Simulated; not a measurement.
## The vacancy V_Zr in ZrO2 (P2_1/c) at charge −3

Aim: the structure, spin and electronic states of V_Zr in ZrO2 (P2_1/c) with charge −3. The model is a cell of 96 host atoms with 1 Zr taken out.

Program: an electronic-structure code. Level of theory: plane-wave PAW DFT, r2SCAN and PBEsol; relaxation and single points of a defect supercell at fixed charge in a uniform background. Results are calculated unless marked as measured.

## 1. Starting point

The cell holds 95 atoms: 31 Zr and 64 O. Cell: a = 10.304 Å, b = 10.454 Å, c = 10.658 Å, α = 90.0°, β = 99.4°, γ = 90.0°. It derives from ZrO2 (space group P2_1/c). Nearest the centre at fractional (0.638, 0.521, 0.605): O89 at 2.05 Å, O24 at 2.07 Å, O68 at 2.15 Å, O77 at 2.16 Å, O90 at 2.17 Å, O92 at 2.26 Å, O58 at 2.27 Å, Zr1 at 3.35 Å. The cell carries charge −3.

Known beforehand: the electronic dielectric constant, principal values (4.99, 5.46, 5.48), and the static one, principal values (17.55, 22.75, 24.92), computed on the host (DFPT, PBEsol, on the r2SCAN cell), and a cell off the functional's own equilibrium shifts the ionic part.

The cell's shortest repeat is 10.3 Å.

The total moment is held at 1 μB.

## 2. Relaxation, r2SCAN

Each atom starts 0.05 Å or so off its site in a random direction. Forces are taken at one point at (¼, ¼, ¼). The cell holds 3 electrons more than the neutral one, with a uniform background that keeps it neutral on the whole. The electron count is odd, so at least one spin is unpaired; this run locks the moment at 1 μB.

Contents of qm3_M1.relax/input.yaml:

```yaml
crystal:
  lattice:
    - [10.30448695, 0.0, 0.0035282]
    - [0.0, 10.45403707, 0.0]
    - [-1.74354139, 0.0, 10.51483533]
  atoms:
    - { symbol: Zr, position: [0.36192815, 0.47894413, 0.39512011] }
    - { symbol: Zr, position: [0.36192815, 0.27105587, 0.14512011] }
[... 7 atom lines left out ...]
    - { symbol: O, position: [0.22480158, 0.37131398, 0.48895344] }
    - { symbol: O, position: [0.46539761, 0.33315555, 0.32798759] }
[... 1 atom line left out ...]
    - { symbol: Zr, position: [0.36192815, 0.47894413, 0.89512011] }
    - { symbol: Zr, position: [0.36192815, 0.27105587, 0.64512011] }
[... 5 atom lines left out ...]
    - { symbol: O, position: [0.22480158, 0.37868602, 0.73895344] }
[... 2 atom lines left out ...]
    - { symbol: O, position: [0.46539761, 0.33315555, 0.82798759] }
    - { symbol: O, position: [0.46539761, 0.41684445, 0.57798759] }
[... 4 atom lines left out ...]
    - { symbol: O, position: [0.03460239, 0.58315555, 0.42201241] }
[... 3 atom lines left out ...]
    - { symbol: O, position: [0.27519842, 0.62131398, 0.26104656] }
[... 1 atom line left out ...]
    - { symbol: O, position: [0.46539761, 0.83315555, 0.32798759] }
[... 2 atom lines left out ...]
    - { symbol: Zr, position: [0.36192815, 0.77105587, 0.64512011] }
[... 2 atom lines left out ...]
    - { symbol: O, position: [0.03460239, 0.58315555, 0.92201241] }
    - { symbol: O, position: [0.03460239, 0.66684445, 0.67201241] }
    - { symbol: O, position: [0.27519842, 0.62868602, 0.51104656] }
[... 1 atom line left out ...]
    - { symbol: O, position: [0.27519842, 0.62131398, 0.76104656] }
[... 1 atom line left out ...]
    - { symbol: O, position: [0.46539761, 0.83315555, 0.82798759] }
    - { symbol: O, position: [0.46539761, 0.91684445, 0.57798759] }
    - { symbol: Zr, position: [0.86192815, 0.47894413, 0.39512011] }
[... 1 atom line left out ...]
    - { symbol: Zr, position: [0.63807185, 0.22894413, 0.35487989] }
[... 4 atom lines left out ...]
    - { symbol: O, position: [0.72480158, 0.37868602, 0.23895344] }
[... 1 atom line left out ...]
    - { symbol: O, position: [0.72480158, 0.37131398, 0.48895344] }
[... 2 atom lines left out ...]
    - { symbol: Zr, position: [0.86192815, 0.47894413, 0.89512011] }
    - { symbol: Zr, position: [0.86192815, 0.27105587, 0.64512011] }
    - { symbol: Zr, position: [0.63807185, 0.22894413, 0.85487989] }
[... 2 atom lines left out ...]
    - { symbol: O, position: [0.53460239, 0.16684445, 0.67201241] }
    - { symbol: O, position: [0.77519842, 0.12868602, 0.51104656] }
    - { symbol: O, position: [0.72480158, 0.37868602, 0.73895344] }
    - { symbol: O, position: [0.77519842, 0.12131398, 0.76104656] }
    - { symbol: O, position: [0.72480158, 0.37131398, 0.98895344] }
    - { symbol: O, position: [0.96539761, 0.33315555, 0.82798759] }
    - { symbol: O, position: [0.96539761, 0.41684445, 0.57798759] }
[... 2 atom lines left out ...]
    - { symbol: Zr, position: [0.63807185, 0.72894413, 0.35487989] }
[... 1 atom line left out ...]
    - { symbol: O, position: [0.53460239, 0.58315555, 0.42201241] }
    - { symbol: O, position: [0.53460239, 0.66684445, 0.17201241] }
    - { symbol: O, position: [0.77519842, 0.62868602, 0.01104656] }
[... 1 atom line left out ...]
    - { symbol: O, position: [0.77519842, 0.62131398, 0.26104656] }
    - { symbol: O, position: [0.72480158, 0.87131398, 0.48895344] }
[... 3 atom lines left out ...]
    - { symbol: Zr, position: [0.86192815, 0.77105587, 0.64512011] }
    - { symbol: Zr, position: [0.63807185, 0.72894413, 0.85487989] }
    - { symbol: O, position: [0.53460239, 0.58315555, 0.92201241] }
    - { symbol: O, position: [0.53460239, 0.66684445, 0.67201241] }
    - { symbol: O, position: [0.77519842, 0.62868602, 0.51104656] }
    - { symbol: O, position: [0.72480158, 0.87868602, 0.73895344] }
    - { symbol: O, position: [0.77519842, 0.62131398, 0.76104656] }
[... 2 atom lines left out ...]
    - { symbol: O, position: [0.96539761, 0.91684445, 0.57798759] }
  host:
    repeats: [2, 2, 2]
    atoms:
      - { symbol: Zr, position: [0.72385629, 0.95788826, 0.79024022] }
      - { symbol: Zr, position: [0.72385629, 0.54211174, 0.29024022] }
      # ... 10 more atoms of the perfect host
total_charge: -3
basis:
  ecutwfc: 500
  xc_grid: 2
hamiltonian:
  xc: r2scan
  pseudopotentials: { kind: paw, paw: { folder: soft_1 } }
kpoints:
  mp_grid: { grid: [1, 1, 1], shift: [0.25, 0.25, 0.25] }
magnetization:
  spin_polarized: true
  initial_magnetization: 1
  spin_locking: { lock_magnetization: hard }
scf:
  occupations: { method: fixed }
  max_iter: 60
output:
  forces: true
  charged_corrections:
    epsilon: [[5.41, 0.0, 0.17], [0.0, 5.46, 0.0], [0.17, 0.0, 5.06]]
    static_epsilon: [[24.57, 0.0, 1.56], [0.0, 22.75, 0.0], [1.56, 0.0, 17.9]]
    defect_position: [0.638072, 0.521056, 0.60488]
relax:
  f_tol: 0.02
  max_steps: 80
  random_displacement: { amplitude: 0.05, seed: 8814 }
checkpoint:
  write: "../qm3_M1.relax.run"
  compress: false
  write_wavefunctions: true
  write_every: 100000
```

On the command line:

```sh
$ dft run input.yaml --threads 32 --pin off --max-ram 56524MiB --backend cuda --events-out ev --progress --plain --runs-dir out --max-vram 78GiB
```

What it wrote:

```text
[... repeated set-up lines and file paths are left out, and long positions are rounded to six places ...]
Warning: This run holds its total moment fixed (magnetization.spin_locking.lock_magnetization: hard) and mixes its density by anderson or broyden (scf.mixing.algorithm, typed or taken by auto). Slabs  [...]
Engine: dft, aarch64-unknown-linux-gnu
[...]
Pseudopotential: Zr, paw, valence charge 12, recommended cutoff 500 eV (meta_gga), soft_1/Zr.paw
Pseudopotential: O, paw, valence charge 6, recommended cutoff 500 eV (meta_gga), soft_1/O.paw
Functional definition: r2SCAN
[...]
Crystal: 95 atoms, lattice volume = 1132.759 Å³
Basis set: ecut = 500 eV, 28759 PW (Γ), exchange–correlation on 160×160×160 points (8 copies of the dense FFT grid, shifted against one another)
[...]
SCF iter  22: F=-166576.614964 eV  HF=-166576.614964 eV  |F-HF|=1.26e-7  |Δ(HF+E_count)|=   7.58e-8  Δρ=5.10e-6 (↑3.10e-6 ↓5.10e-6)  dr2=6.08e-7  dr2_τ=7.39e-9  dr2_m=3.88e-8  M=1.000 μB ∫|m|=1.239 μB [...]
SCF 1 converged in 22 iterations: F = -166576.614964 eV  dr2 = 6.08e-7
[...]
relax step   1: F+E_penalty+E_count = -166576.61496384 eV  Δ(F+E_penalty+E_count) = +0.000e0 eV  max|allowed force component| = 3.991e0 eV/Å  Δτ_max = 0.0000 Å  (22 SCF iters, dr2 threshold 1.00e-5 eV [...]
[... the SCF cycles and remarks between the steps are left out from here to the last step ...]
relax step   9: F+E_penalty+E_count = -166582.05254672 eV  Δ(F+E_penalty+E_count) = +6.214e-2 eV  max|allowed force component| = 4.252e-1 eV/Å  Δτ_max = 0.0903 Å  (10 SCF iters, dr2 threshold 1.19e-6  [...]
relax step  10: F+E_penalty+E_count = -166582.11934662 eV  Δ(F+E_penalty+E_count) = -4.661e-3 eV  max|allowed force component| = 3.477e-2 eV/Å  Δτ_max = 0.0290 Å  (11 SCF iters, accepted)
[...]
relax step  11: F+E_penalty+E_count = -166582.11983607 eV  Δ(F+E_penalty+E_count) = -4.895e-4 eV  max|allowed force component| = 1.477e-2 eV/Å  Δτ_max = 0.0073 Å  (8 SCF iters, accepted)
[...]
SCF converged after 2 iterations
[...]
```

Run time: 19 s. Hardware: 1 × NVIDIA GB200 with 32 threads of Arm Neoverse V2, shared host; peak memory 3 GiB.

Relaxation path:

```
step  energy less that of the first step (eV)  largest force component (eV/Å)
   1                                   0.0000                          3.9911
   3                                  -5.1711                          0.4791
   5                                  -5.4065                          0.7091
   7                                  -5.4895                          0.2795
   9                                  -5.4376                          0.4252
  11                                  -5.5049                          0.0148
```

Relaxation step 9 was tried and not accepted.

The atoms that moved most (Å, from the sites as typed, ahead of the random displacement, the mean shift of all atoms taken out):

```csv
atom,dx,dy,dz,length
O24,-0.358,0.118,0.053,0.381
O77,0.058,-0.079,-0.292,0.308
O90,0.190,0.105,-0.149,0.263
O92,0.153,0.105,0.124,0.223
O68,0.074,-0.107,0.144,0.194
O58,0.127,-0.134,-0.044,0.190
O78,0.050,0.109,-0.102,0.158
O89,0.016,0.155,-0.017,0.157
```

The largest force component ends at 0.0148 eV/Å, within the tolerance of 0.02 eV/Å. The energy fell by 5.50 eV, counted from the randomly displaced start.

The atoms nearest to the centre after the run:

```
atom  distance (Å)
 O89         2.160
 O24         2.319
 O68         2.345
 O77         2.389
 O90         2.431
 O58         2.443
 O92         2.474
 Zr1         3.295
Zr87         3.318
Zr86         3.328
```

## 3. Single point

Defect states can disperse in a cell of this size, so the energy is taken again at a 2×2×2 shifted mesh, on the relaxed structure. This run also reports how far each state near the gap is spread, and the spin density at the nuclei.

The sampling is now a 2×2×2 shifted mesh.

Contents of qm3_M1.point/input.yaml:

```yaml
crystal:
  checkpoint: "../qm3_M1.relax.run"
  host: checkpoint
total_charge: -3
basis:
  ecutwfc: 500
  xc_grid: 2
hamiltonian:
  xc: r2scan
  pseudopotentials: { kind: paw, paw: { folder: soft_1 } }
kpoints:
  mp_grid: { grid: [2, 2, 2], shift: [0.5, 0.5, 0.5] }
magnetization:
  spin_polarized: true
  initial_magnetization: 1
  spin_locking: { lock_magnetization: hard }
scf:
  occupations: { method: fermi_dirac, width: 0.01 }
  max_iter: 60
output:
  forces: true
  eigenvalues: true
  charged_corrections:
    epsilon: [[5.41, 0.0, 0.17], [0.0, 5.46, 0.0], [0.17, 0.0, 5.06]]
    static_epsilon: [[24.57, 0.0, 1.56], [0.0, 22.75, 0.0], [1.56, 0.0, 17.9]]
    defect_position: [0.638072, 0.521056, 0.60488]
  eigenstates: { localisation: true }
  populations: true
  efg: {}
checkpoint:
  read: "../qm3_M1.relax.run"
  write: "../qm3_M1.point.run"
  compress: false
  write_wavefunctions: false
  write_every: 100000
```

What it wrote:

```text
[...]
crystal.checkpoint: the structure is that of <dir>, a `relax` run, at its step 11: its result, under r2scan at a charge of -3 e; 95 atoms read, 0 with a starting moment; crystal.structure_sha256 for t [...]
Zr: output.efg is read without spin–orbit coupling, which moves field gradients at and beside such atoms by some per cent and up to a factor of two; PAW files take it under magnetization.noncollinear  [...]
[...]
Crystal: 95 atoms, lattice volume = 1132.759 Å³
Basis set: ecut = 500 eV, 28759 PW (Γ), exchange–correlation on 160×160×160 points (8 copies of the dense FFT grid, shifted against one another)
[...]
k-points: 4 of 8 (time reversal used)
[...]
SCF iter   1: F=—  HF=-166582.108666 eV  |F-HF|=—  |Δ(HF+E_count)|=         —  Δρ=3.16e-5 (↑2.36e-5 ↓3.16e-5)  dr2=2.17e-5  dr2_τ=3.41e-7  dr2_m=1.18e-6  M=1.000 μB ∫|m|=1.174 μB  β_m=1.20  ethr=4.05e [...]
[...]
SCF 1 converged in 5 iterations: F = -166582.109251 eV  dr2 = 4.98e-8
[...]
SCF converged after 5 iterations
[...]
--- Löwdin populations: 95 sites ---
[...]
spilling = 0.004260 (of n_electrons = 759.000000)
[...]
```

It took 11 s on 1 × NVIDIA GB200 with 32 threads; peak memory 3.9 GiB; 2.9 min of CPU time.

Under r2SCAN at a 2×2×2 shifted mesh the largest force component on this structure is 0.02 eV/Å.

From eigenstates.tsv, first k-point; energies on the run's zero. The participation number counts the atoms that a state is spread over, of 95; bands count from 0.

```csv
spin,band,energy (eV),occupation,participation,largest share on,share
down,373,9.378,1.00,21.2,O77,0.16
down,374,9.424,1.00,22.0,O68,0.10
down,375,9.465,1.00,16.9,O89,0.17
down,376,9.533,1.00,21.8,O89,0.15
down,377,9.559,1.00,19.5,O89,0.16
down,378,9.635,1.00,14.9,O89,0.14
down,379,10.982,0.00,2.2,O24,0.64
down,380,13.926,0.00,48.6,Zr4,0.05
down,381,14.036,0.00,49.5,Zr73,0.06
down,382,14.152,0.00,42.7,Zr4,0.07
down,383,14.203,0.00,45.1,Zr28,0.06
up,374,9.370,1.00,21.8,O77,0.15
up,375,9.409,1.00,22.5,O89,0.10
up,376,9.450,1.00,14.7,O89,0.21
up,377,9.524,1.00,17.6,O89,0.18
up,378,9.550,1.00,23.4,O89,0.13
up,379,9.621,1.00,15.2,O92,0.16
up,380,13.925,0.00,48.9,Zr4,0.05
up,381,14.031,0.00,49.6,Zr73,0.05
up,382,14.149,0.00,42.8,Zr4,0.07
up,383,14.203,0.00,45.0,Zr28,0.06
up,384,14.247,0.00,51.3,Zr40,0.04
```

Under r2SCAN at the first k-point of a 2×2×2 shifted mesh, the highest filled state is spin down, spread over 15 of 95 atoms, and the lowest empty one, 1.35 eV above it, is spin down, spread over 2 of 95 atoms.

The largest moments in the atoms' spheres: O24 0.68, O10 0.20, O77 0.02, O89 0.01, Zr14 -0.01, O23 0.01 μB.

Contact couplings A = (2/3) μ0 ge μB gN μN ρs / (2S h), for each element's most abundant magnetic isotope:

| atom | isotope | distance from the centre (Å) | contact spin density (e/Å³) | A (MHz) |
| --- | --- | --- | --- | --- |
| O24 | 17O | 2.32 | 0.724 | -65.1 |
| O10 | 17O | 4.47 | 0.608 | -54.6 |
| Zr3 | 91Zr | 6.21 | 0.226 | -14.0 |
| Zr14 | 91Zr | 4.04 | -0.185 | 11.4 |
| Zr1 | 91Zr | 3.30 | -0.178 | 11.0 |
| O77 | 17O | 2.39 | 0.0466 | -4.2 |
| O89 | 17O | 2.16 | 0.0386 | -3.5 |
| Zr40 | 91Zr | 5.12 | -0.0415 | 2.6 |
| Zr75 | 91Zr | 3.39 | 0.0303 | -1.9 |
| O23 | 17O | 3.85 | 0.0133 | -1.2 |

## 4. Single point on the relaxed structure, PBEsol

PBEsol on the same structure is run to see how far the result rests on the functional, though not on the errors that semilocal functionals share; the sampling changes too, to one point at (¼, ¼, ¼), so differences hold both changes.

The sampling is now one point at (¼, ¼, ¼).

Contents of qm3_M1.pbesol/input.yaml:

```yaml
crystal:
  checkpoint: "../qm3_M1.relax.run"
  host: checkpoint
total_charge: -3
basis:
  ecutwfc: 420
  xc_grid: 2
hamiltonian:
  xc: pbesol
  pseudopotentials: { kind: paw, paw: { folder: soft_1 }, xc_functional: pbe }
kpoints:
  mp_grid: { grid: [1, 1, 1], shift: [0.25, 0.25, 0.25] }
magnetization:
  spin_polarized: true
  initial_magnetization: 1
  spin_locking: { lock_magnetization: hard }
scf:
  occupations: { method: fermi_dirac, width: 0.01 }
  max_iter: 60
output:
  forces: true
  eigenvalues: true
  charged_corrections:
    epsilon: [[5.41, 0.0, 0.17], [0.0, 5.46, 0.0], [0.17, 0.0, 5.06]]
    static_epsilon: [[24.57, 0.0, 1.56], [0.0, 22.75, 0.0], [1.56, 0.0, 17.9]]
    defect_position: [0.638072, 0.521056, 0.60488]
checkpoint:
  write: "../qm3_M1.pbesol.run"
  compress: false
  write_wavefunctions: false
  write_every: 100000
```

What it wrote:

```text
[...]
Crystal: 95 atoms, lattice volume = 1132.759 Å³
Basis set: ecut = 420 eV, 22157 PW (Γ), exchange–correlation on 144×144×144 points (8 copies of the dense FFT grid, shifted against one another)
Bands: 475, of which v1, the nominal top of the filled ones, is band 380 counted from 1 (379 counted from 0)
[...]
spin=Collinear: Resta preconditioning applied to the charge; magnetization (m = ρ↑ − ρ↓) channel mixes plain (no charge-response kernel on spin).
SCF iter   2: F=—  HF=-164011.674581 eV  |F-HF|=—  |Δ(HF+E_count)|=    1.68e0  Δρ=1.97e-2 (↑1.85e-2 ↓1.97e-2)  dr2=1.42e1  dr2_m=1.41e-1  M=1.000 μB ∫|m|=1.153 μB  β_m=0.59  ethr=3.10e-3  ⟨swp⟩=2.0  H [...]
[...]
SCF iter   5: F=—  HF=-164010.541566 eV  |F-HF|=—  |Δ(HF+E_count)|=   5.41e-2  Δρ=1.55e-3 (↑1.30e-3 ↓1.55e-3)  dr2=8.55e-2  dr2_m=1.21e-3  M=1.000 μB ∫|m|=1.129 μB  β_m=0.66  ethr=2.79e-5  ⟨swp⟩=3.5   [...]
SCF iter   6: F=—  HF=-164010.561534 eV  |F-HF|=—  |Δ(HF+E_count)|=   2.00e-2  Δρ=5.62e-4 (↑3.33e-4 ↓5.62e-4)  dr2=7.42e-3  dr2_m=4.54e-4  M=1.000 μB ∫|m|=1.133 μB  β_m=0.77  ethr=1.13e-5  ⟨swp⟩=3.0   [...]
[...]
SCF 1 converged in 14 iterations: F = -164010.567380 eV  dr2 = 2.16e-8
[...]
SCF converged after 14 iterations
[...]
```

The job ended after 3.3 s (1 × NVIDIA GB200 with 32 threads; peak memory 1.5 GiB; 12 s of CPU time).

Under PBEsol at one point at (¼, ¼, ¼) the largest force component on this structure is 0.38 eV/Å, so it isn't at rest in these settings. Filled and empty levels lie 0.65 eV apart, against 1.35 eV under r2SCAN at the same k-points.

The largest moments in the atoms' spheres: O24 0.59, O10 0.21, O89 0.02, O77 0.02, O23 0.01, O6 0.01 μB.

From the caveats of place-levels on the r2SCAN run of this state at a 2×2×2 shifted mesh, each cut to its opening words:

- charge −3 (1 μB): it parts from the run at its places by a charge that spreads by about 3.6 Å along one vector (1.8 Å or more is wide), by its potential at epsilon [[5.41, 0, [...]
- charge −3 (1 μB): the far atoms show a dipole or second moment of the defect's charge, for which the correction takes or leaves out 0.055 eV: further moments aren't read, and [...]
- charge −3 (1 μB): its displacements don't fall off away from the defect: farther atoms stand 0.027 Å off the host's places
- charge −3 (1 μB): flagged: stability check not made

## 5. What came out

```yaml
charge: −3
total_moment: 1.00 μB, locked in the input
energy_gained_in_the_first_finished_relaxation_of_this_state_as_set_up: 5.50 eV, from the randomly displaced start
largest_displacement_from_the_ideal_sites_r2scan: 0.38 Å
atoms_nearest_to_the_centre_r2scan: O 2.16, O 2.32, O 2.34, O 2.39, O 2.43, O 2.44, O 2.47 Å
correction_by_place_levels_image_charge_and_alignment_r2scan: 1.85 eV
highest_filled_state_at_the_first_k_point: spin down, spread over 15 of 95 atoms
lowest_empty_state_at_the_first_k_point: 1.35 eV above it, spin down, spread over 2 of 95 atoms
largest_moment_in_an_atom_s_sphere: 0.68 μB on O24
largest_contact_hyperfine_coupling: -65 MHz (17O, O24)
largest_moment_in_an_atom_s_sphere: 0.59 μB on O24
```

**Reading.** At charge −3 the cell relaxes by 5.50 eV from its start (a figure that depends in part on that start) in its first finished relaxation; after the last one (r2SCAN) atoms stand up to 0.38 Å from the ideal sites; at the first k-point the highest filled state is spread over 15 of 95 atoms and the lowest empty one lies 1.35 eV above it. place-levels (r2SCAN) holds charge −3 at 1 μB, and puts (−2/−3) at 0.62 eV and (−3/−4) at 0.96 eV above the valence top, with a gap of 4.16 eV. The energy fell by 5.505 eV from the randomly displaced start; against the sites as typed, O24 ends farthest off, by 0.38 Å, once the mean shift is taken out. Against a neutral run at the same places, place-levels reads the difference in charge as wide (3.64 Å where it is widest against the cell, wide from 1.76 Å); the carrier so read can be that of either run. What this leaves open: r2SCAN makes the gap too small and tends to spread out bound carriers.

[Logs are printed without paths, hosts, clocks, repeated set-up lines and the standing remarks that a program may print on its own settings, such as how far it seeks lower states.]

[Hosts, paths, dates, database ids (printed as entryN), source tags and the programs' standing remarks are cut or masked in the printed files.]

[A defect's name tells the site on which it was built; relaxed atoms can leave that site.]

[For some hosts the program warned that the k-mesh of the response run may be too coarse for force constants and the static dielectric constant; such warnings are not shown here.]
